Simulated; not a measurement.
**Formation energy and levels of the vacancy V_F in LaOF (R-3m)**

Charge states of V_F in LaOF (R-3m), set against the band edges. Model: a cell of 36 host atoms with 1 F taken out.

Program: an electronic-structure code. Level of theory: place-levels on r2SCAN runs: charge-transition levels and formation energies with image-charge correction and potential alignment at the atomic sites. Results are calculated unless marked as measured.

### 1. The structure

The cell holds 35 atoms: 12 La, 12 O and 11 F. Cell: a = 8.097 Å, b = 12.145 Å, c = 7.135 Å, α = 73.5°, β = 73.5°, γ = 60.0°. It derives from LaOF (space group R-3m). Nearest the centre at fractional (0.565, 0.376, 0.612): La2 at 2.58 Å, La8 at 2.58 Å, La20 at 2.58 Å, La25 at 2.60 Å, F24 at 2.78 Å, F12 at 2.78 Å, F6 at 2.78 Å, O27 at 2.91 Å.

Structure file:

```xyz
35
Lattice="-4.0484 7.0121 0.0000 -12.1452 0.0000 0.0000 -2.0242 1.1687 6.7417" Properties=species:S:1:pos:R:3 pbc="T T T"
La   -2.0242    1.1687    1.5205
La   -6.0726    3.5060    5.2212
O    -4.0484    2.3374    5.8541
O    -4.0484    2.3374    0.8876
F    -2.0242    1.1687    4.1251
F    -6.0726    3.5060    2.6165
La   -6.0726    1.1687    1.5205
La  -10.1210    3.5060    5.2212
O    -8.0968    2.3374    5.8541
O    -8.0968    2.3374    0.8876
F    -6.0726    1.1687    4.1251
F   -10.1210    3.5060    2.6165
La  -10.1210    1.1687    1.5205
La  -14.1694    3.5060    5.2212
O   -12.1452    2.3374    5.8541
O   -12.1452    2.3374    0.8876
F   -10.1210    1.1687    4.1251
F   -14.1694    3.5060    2.6165
La   -4.0484    4.6747    1.5205
La   -8.0968    7.0121    5.2212
O    -6.0726    5.8434    5.8541
O    -6.0726    5.8434    0.8876
F    -4.0484    4.6747    4.1251
F    -8.0968    7.0121    2.6165
La   -8.0968    4.6747    1.5205
La  -12.1452    7.0121    5.2212
O   -10.1210    5.8434    5.8541
O   -10.1210    5.8434    0.8876
F   -12.1452    7.0121    2.6165
La  -12.1452    4.6747    1.5205
La  -16.1937    7.0121    5.2212
O   -14.1694    5.8434    5.8541
O   -14.1694    5.8434    0.8876
F   -12.1452    4.6747    4.1251
F   -16.1937    7.0121    2.6165
```

Screening for the image-charge correction: ε∞ = (3.76, 3.76, 3.45), ε0 = (16.54, 16.54, 14.88), computed on the host (DFPT, PBEsol).

The cell's shortest repeat is 7.1 Å.

### 2. What was run first

Levels follow from differences of total energies between charge states, each relaxed by itself.

Each atom starts 0.03 Å or so off its site in a random direction. Forces are taken at the zone centre alone. The cell holds 1 electron more than the neutral one, with a uniform background that keeps it neutral on the whole.

One of the inputs; charge, spin and start change from state to state.

File qm1.relax/input.yaml:

```yaml
crystal:
  lattice:
    - [-2.02420682, 3.50602905, 0.0]
    - [-4.04841363, 0.0, 0.0]
    - [-2.02420682, 1.16867635, 6.74168288]
  atoms:
    - { symbol: La, position: [0.25815392, 0.25815392, 0.22553823] }
    - { symbol: La, position: [0.74184608, 0.74184608, 0.77446177] }
    - { symbol: O, position: [0.37721748, 0.37721748, 0.86834757] }
    - { symbol: O, position: [0.62278252, 0.62278252, 0.13165243] }
    - { symbol: F, position: [0.12937116, 0.12937116, 0.61188652] }
    - { symbol: F, position: [0.87062884, 0.87062884, 0.38811348] }
  supercell: [2, 3, 1]
  defects: [{ vacancy: 28 }]
total_charge: -1
basis:
  ecutwfc: 500
  xc_grid: 2
hamiltonian:
  xc: r2scan
kpoints:
  mp_grid: { grid: [1, 1, 1] }
scf:
  occupations: { method: fixed }
  max_iter: 60
output:
  forces: true
  charged_corrections:
    epsilon: [3.76, 3.76, 3.45]
    static_epsilon: [16.54, 16.54, 14.88]
relax:
  f_tol: 0.02
  max_steps: 80
  random_displacement: { amplitude: 0.03, seed: 492 }
checkpoint:
  write: "../qm1.relax.run"
  compress: false
  write_wavefunctions: true
  write_every: 100000
```

Command:

```
dft run input.yaml --threads 4 --pin off --max-ram 6594MiB --backend cpu --events-out ev --progress --plain --runs-dir out
```

The run of this state that the levels use, under r2SCAN:

File qm1.point/input.yaml:

```yaml
crystal:
  checkpoint: "../qm1.relax.run"
  host: checkpoint
total_charge: -1
basis:
  ecutwfc: 500
  xc_grid: 2
hamiltonian:
  xc: r2scan
kpoints:
  mp_grid: { grid: [1, 1, 1] }
scf:
  occupations: { method: fixed }
  max_iter: 60
output:
  forces: true
  eigenvalues: true
  charged_corrections:
    epsilon: [3.76, 3.76, 3.45]
    static_epsilon: [16.54, 16.54, 14.88]
    defect_position: [0.564671, 0.376447, 0.611976]
  eigenstates: { localisation: true }
  populations: true
  band_densities: [{ bands: [v1, v1] }, { bands: [c1, c1] }]
  write_density: true
  write_potential: true
  volumetric_format: npy
  elf: true
checkpoint:
  read: "../qm1.relax.run"
  write: "../qm1.point.run"
  compress: false
  write_wavefunctions: false
  write_every: 100000
```

Relaxations under r2SCAN at the zone centre alone; times on 4 threads of Arm Neoverse V2, shared host:

```tsv
charge	moment (μB)	occupations	outcome	steps	largest displacement against the far atoms (Å)	time
−1	0	fixed	converged	6	0.07	32 s
0	1	fixed	converged	5	0.04	70 s
+1	0	fixed	converged	8	0.23	40 s
```

Single points under r2SCAN at the zone centre alone; times on 4 threads of Arm Neoverse V2, shared host:

```tsv
charge	moment (μB)	occupations	outcome	time
−1	0	fixed	converged	4.1 s
0	1	fixed	converged	14 s
+1	0	fixed	converged	4.1 s
```

Distances (Å) from the ideal centre to the nearest atoms after relaxation with r2SCAN:

```tsv
charge	moment (μB)	1.	2.	3.	4.	5.	6.
−1	0	La 2.53	La 2.53	La 2.53	La 2.56	F 2.81	F 2.84
0	1	La 2.59	La 2.59	La 2.61	La 2.62	F 2.75	F 2.76
+1	0	F 2.55	F 2.56	F 2.58	La 2.66	La 2.69	La 2.70
```

### 3. place-levels, r2SCAN

A charged cell interacts with its images and the background, and its potential has another zero than the host's. place-levels removes the first by a point-charge model, screened by the static dielectric constant since the ions have relaxed around the charge, and the second by comparing potentials at atoms far from the defect.

The host is a run of the defect-free crystal in the same cutoffs, grids and k-points, so that basis and sampling errors cancel in part in the differences. The host is run in a cell of 6 atoms on a matching mesh. Its band edges are searched through the zone by a band path, so the gap is smaller than, or equal to, that on the mesh. Chemical potentials are energies per atom of F (F2 molecule), run with the same functional and cutoff.

File levels.point.yaml:

```yaml
host:
  run: host.point.run
states: [qm1.point.run, q0_M1.point.run, qp1.point.run]
geometry_from:
  qm1.point.run: qm1.relax.run
  q0_M1.point.run: q0_M1.relax.run
  qp1.point.run: qp1.relax.run
  host.point.run: host.relax.run
chemical_potentials:
  F:
    energy: -806.855705
    dataset: <sha256 of the dataset>
```

Command:

```
dft place-levels levels.point.yaml -- --threads 4 --pin off --max-ram 6594MiB
```

Numbers of over 12 decimals in the logs are rounded to 6 here.

Log:

```text
[... repeated set-up lines and file paths are left out, and long positions are rounded to six places ...]
(+1/0) 3.492 eV above the valence edge, 1.151 eV under the conduction edge
(0/-1) 4.391 eV above the valence edge, 0.252 eV under the conduction edge
formation energy of charge +1: +3.038 eV with the Fermi level at the valence edge
formation energy of charge 0: +6.530 eV with the Fermi level at the valence edge
formation energy of charge -1: +10.921 eV with the Fermi level at the valence edge
  edges by r2scan, gap 4.643 eV; the host is sampled to repeats of 7.14 Å
  the defect's cells are sampled to repeats of 7.14 Å, like sampling
  charge +1: -90997.3172 eV with its correction of -0.044 eV, at epsilon [16.54, 16.54, 14.88], aligned at sites: -0.1929 eV, mean over 25 atomic sites at or beyond 3.57 Å from the host's site at [0.5641, 0.3766, 0.6114] by the defect at [0.5647, 0.3764, [...]
  charge 0: +0.000 eV for its dipole among its images, +0.000 omitted
  charge -1: -90973.3723 eV with its correction of +0.288 eV, at epsilon [16.54, 16.54, 14.88], aligned at sites: -0.1391 eV, mean over 25 atomic sites at or beyond 3.57 Å from the host's site at [0.5641, 0.3766, 0.6114] by the defect at [0.5647, 0.3764, [...]
  of states[2] (qp1.point.run): how wide its charge is, is not read beside other atoms or cores, and a band state would take no correction. [...]
  of states[1] (q0_M1.point.run): its only k-point is the zone centre, where a defect's energies can be off by tenths of an eV or more: see "From the zone centre to a mesh" in the quickstart; stability_check_not_made
  of states[0] (qm1.point.run): how wide its charge is, is not read beside other atoms or cores, and a band state would take no correction. [...]
```

Elapsed: 0.14 s, on 4 threads of Arm Neoverse V2, shared host.

Under r2SCAN the gap is 4.64 eV, (+1/0) 3.49, (0/−1) 4.39 eV.

Levels between the charges placed, in eV above the valence top:

```tsv
	gap (eV)	(+1/0)	(0/−1)
r2SCAN	4.64	3.49	4.39
```

Corrections by state:

```tsv
charge	moment (μB)	image terms and alignment (eV)	band filling (eV)	ε used	over the lowest of its charge, as the program ranks them, band filling apart (eV)
+1	0.0	-0.044	-	principal values (14.88, 16.54, 16.54)	0.000
0	1.0	0.000	-	-	0.000
−1	0.0	0.288	-	principal values (14.88, 16.54, 16.54)	0.000
```

From the program's caveats on the states, each cut to its opening words:

- charge +1, −1: how wide its charge is, is not read beside other atoms or cores, and a band state would take no correction
- charge +1, 0 (1 μB), −1: its only k-point is the zone centre, where a defect's energies can be off by tenths of an eV or more
- charge +1: its displacements don't fall off away from the defect: farther atoms stand 0.042 Å off the host's places
- charge 0 (1 μB): flagged: stability check not made
- charge −1: its displacements don't fall off away from the defect: farther atoms stand 0.017 Å off the host's places

Chemical potentials of the elements' reference phases, run alike. Formation energy by charge state (elemental references; gap 4.64 eV):

```tsv
charge	at valence top (eV)	at conduction bottom (eV)	correction included (eV)
+1	3.04	7.68	-0.04
0	6.53	6.53	0.00
−1	10.92	6.28	0.29
```

```tsv
Fermi level (eV)	lowest formation energy (eV)
0.00	3.04
0.42	3.46
0.84	3.88
1.27	4.30
1.69	4.72
2.11	5.15
2.53	5.57
2.96	5.99
3.38	6.42
3.80	6.53
4.22	6.53
4.64	6.28
```

### 4. Placing the levels, LDA

LDA on the same structure is run to see how far the result rests on the functional, though not on the errors that semilocal functionals share.

qm1.lda/input.yaml, as its differences from qm1.point/input.yaml of step 2:

```diff
@@ -5,6 +5,6 @@
 basis:
-  ecutwfc: 500
+  ecutwfc: 420
   xc_grid: 2
 hamiltonian:
-  xc: r2scan
+  xc: lda
 kpoints:
@@ -12,3 +12,3 @@
 scf:
-  occupations: { method: fixed }
+  occupations: { method: fermi_dirac, width: 0.01 }
   max_iter: 60
@@ -27,6 +27,4 @@
   volumetric_format: npy
-  elf: true
 checkpoint:
-  read: "../qm1.relax.run"
-  write: "../qm1.point.run"
+  write: "../qm1.lda.run"
   compress: false
```

Wall time 5.1 s (4 threads); peak memory 0.67 GiB; 18 s of CPU time.

File levels.lda.yaml:

```yaml
host:
  run: host.lda.run
states: [qm1.lda.run, q0_M1.lda.run, qp1.lda.run]
geometry_from:
  qm1.lda.run: qm1.relax.run
  q0_M1.lda.run: q0_M1.relax.run
  qp1.lda.run: qp1.relax.run
  host.lda.run: host.relax.run
chemical_potentials:
  F:
    energy: -790.693682
    dataset: <sha256 of the dataset>
```

Command:

```
dft place-levels levels.lda.yaml -- --threads 4 --pin off --max-ram 6594MiB
```

Log:

```text
(+1/0) 3.320 eV above the valence edge, 0.768 eV under the conduction edge
(0/-1) 3.854 eV above the valence edge, 0.235 eV under the conduction edge
formation energy of charge +1: +3.253 eV with the Fermi level at the valence edge
formation energy of charge 0: +6.574 eV with the Fermi level at the valence edge
formation energy of charge -1: +10.427 eV with the Fermi level at the valence edge
  edges by lda, gap 4.088 eV; the host is sampled to repeats of 7.14 Å
[... the lines on each state left out ...]
```

It took 0.14 s on 4 threads.

Under LDA the gap is 4.09 eV, (+1/0) 3.32, (0/−1) 3.85 eV; the stage before (r2SCAN) gave a gap of 4.64 eV and levels within 0.54 eV of these.

### 5. Levels against the band edges, PBEsol

PBEsol on the same structure is run to see how far the result rests on the functional, though not on the errors that semilocal functionals share.

File qm1.pbesol/input.yaml:

```yaml
crystal:
  checkpoint: "../qm1.relax.run"
  host: checkpoint
total_charge: -1
basis:
  ecutwfc: 420
  xc_grid: 2
hamiltonian:
  xc: pbesol
kpoints:
  mp_grid: { grid: [1, 1, 1] }
scf:
  occupations: { method: fermi_dirac, width: 0.01 }
  max_iter: 60
output:
  forces: true
  eigenvalues: true
  charged_corrections:
    epsilon: [3.76, 3.76, 3.45]
    static_epsilon: [16.54, 16.54, 14.88]
    defect_position: [0.564671, 0.376447, 0.611976]
checkpoint:
  write: "../qm1.pbesol.run"
  compress: false
  write_wavefunctions: false
  write_every: 100000
```

The job ended after 4.4 s (4 threads; peak memory 0.72 GiB).

File levels.pbesol.yaml:

```yaml
host:
  run: host.pbesol.run
states: [qm1.pbesol.run, q0_M1.pbesol.run, qp1.pbesol.run]
geometry_from:
  qm1.pbesol.run: qm1.relax.run
  q0_M1.pbesol.run: q0_M1.relax.run
  qp1.pbesol.run: qp1.relax.run
  host.pbesol.run: host.relax.run
chemical_potentials:
  F:
    energy: -797.642924
    dataset: <sha256 of the dataset>
```

Command:

```
dft place-levels levels.pbesol.yaml -- --threads 4 --pin off --max-ram 6594MiB
```

Log:

```text
(+1/0) 3.249 eV above the valence edge, 0.898 eV under the conduction edge
(0/-1) 3.930 eV above the valence edge, 0.217 eV under the conduction edge
formation energy of charge +1: +2.898 eV with the Fermi level at the valence edge
formation energy of charge 0: +6.147 eV with the Fermi level at the valence edge
formation energy of charge -1: +10.077 eV with the Fermi level at the valence edge
  edges by pbesol, gap 4.147 eV; the host is sampled to repeats of 7.14 Å
[... the lines on each state left out ...]
```

Run time: 0.13 s. Hardware: 4 threads.

Under PBEsol the gap is 4.15 eV, (+1/0) 3.25, (0/−1) 3.93 eV; the stage before (LDA) gave a gap of 4.09 eV and levels within 0.08 eV of these.

### 6. What a wrong or other choice does

The levels are placed again with one choice changed, to see how much they rest on it.

levels.try0.yaml is levels.point.yaml with these lines changed:

```diff
+epsilon: 4.86
+static_epsilon: 21.24
```

Command:

```
dft place-levels levels.try0.yaml -- --threads 4 --pin off --max-ram 6594MiB
```

Log:

```text
(+1/0) 3.518 eV above the valence edge, 1.126 eV under the conduction edge
(0/-1) 4.366 eV above the valence edge, 0.278 eV under the conduction edge
formation energy of charge +1: +3.012 eV with the Fermi level at the valence edge
formation energy of charge 0: +6.530 eV with the Fermi level at the valence edge
formation energy of charge -1: +10.895 eV with the Fermi level at the valence edge
  edges by r2scan, gap 4.643 eV; the host is sampled to repeats of 7.14 Å
[... the lines on each state left out ...]
```

Wall time 0.14 s (4 threads of Arm Neoverse V2, shared host).

The change: single dielectric constants in place of the tensors, a third over their means.

Levels in eV above the valence top; the changed ones are not the defect's:

```tsv
	gap (eV)	(+1/0)	(0/−1)
changed	4.64	3.52	4.37
as set up	4.64	3.49	4.39
```

The largest shift is 0.03 eV.

### 7. A changed set-up

A choice is tested by changing it alone.

levels.try1.yaml is levels.point.yaml with these lines changed:

```diff
+epsilon: 500.0
+static_epsilon: 500.0
```

Command:

```
dft place-levels levels.try1.yaml -- --threads 4 --pin off --max-ram 6594MiB
```

Log:

```text
(+1/0) 3.586 eV above the valence edge, 1.057 eV under the conduction edge
(0/-1) 4.297 eV above the valence edge, 0.347 eV under the conduction edge
formation energy of charge +1: +2.943 eV with the Fermi level at the valence edge
formation energy of charge 0: +6.530 eV with the Fermi level at the valence edge
formation energy of charge -1: +10.827 eV with the Fermi level at the valence edge
  edges by r2scan, gap 4.643 eV; the host is sampled to repeats of 7.14 Å
[... the lines on each state left out ...]
```

Elapsed: 0.14 s, on 4 threads of Arm Neoverse V2, shared host.

The change: a very large dielectric constant, which removes the point-charge term and changes the alignment.

Levels in eV above the valence top; the changed ones are not the defect's:

```tsv
	gap (eV)	(+1/0)	(0/−1)
changed	4.64	3.59	4.30
as set up	4.64	3.49	4.39
```

The largest shift is 0.09 eV.

### 8. Side by side

Levels between neighbouring charges, in eV above each run's own valence top:

```tsv
	gap (eV)	(+1/0)	(0/−1)	CPU time a state at this stage (restarts are quicker than cold starts)
r2SCAN, zone centre alone	4.64	3.49	4.39	27 s
LDA on r2SCAN structures, zone centre alone	4.09	3.32	3.85	32 s
PBEsol on r2SCAN structures, zone centre alone	4.15	3.25	3.93	26 s
```

### 9. Results

| Item | Value |
| --- | --- |
| gap of the host | 4.64 eV (r2SCAN) |
| level (plus 1/0) | 3.49 eV above the valence top |
| level (0/minus 1) | 4.39 eV above the valence top |
| lowest of the charges placed, just above the valence top (0.02 eV) | +1 |
| lowest of the charges placed, just below the conduction bottom (0.02 eV) | −1 |
| lowest formation energy at mid-gap of the charges run, elemental references | 5.36 eV |

In words: Of the charges placed (−1, 0 and +1), the lowest changes at 3.49 eV (+1/0) and 4.39 eV (0/−1) above the valence top, in a gap of 4.64 eV. (0/−1) lies nearer to a band edge than the share of the finite-size correction in it (0.29 eV), and that correction holds for a localised charge alone. Charges above +1 and below −1 were not placed, so these runs say nothing of levels that involve them. States placed: +1 at 0 μB; 0 at 1 μB; −1 at 0 μB. Other spin states or structures, where not listed, weren't placed. Charge −1 ran without spin polarisation alone, with filled and empty levels under 1 eV apart; a triplet, if lower, would move its levels. Limits: sampling at the zone centre alone can move energies of charged and open-shell states by tenths of an eV or more in cells of this size; the images are only 7.1 Å apart; r2SCAN makes the gap too small and tends to spread out bound carriers; where a gas molecule sets a chemical potential or the host's formation energy, its binding is uncorrected; spin–orbit coupling, which can matter with heavy atoms, is left out.

[Logs are printed without paths, hosts, clocks, repeated set-up lines and the standing remarks that a program may print on its own settings, such as how far it seeks lower states.]

[Hosts, paths, dates, database ids (printed as entryN), source tags and the programs' standing remarks are cut or masked in the printed files.]

[Where a table of states has a column of steps, it counts the stored structures, which are thinned; the runs took as many ionic steps or more.]

[A defect's name tells the site on which it was built; relaxed atoms can leave that site.]

[For some hosts the program warned that the k-mesh of the response run may be too coarse for force constants and the static dielectric constant; such warnings are not shown here.]
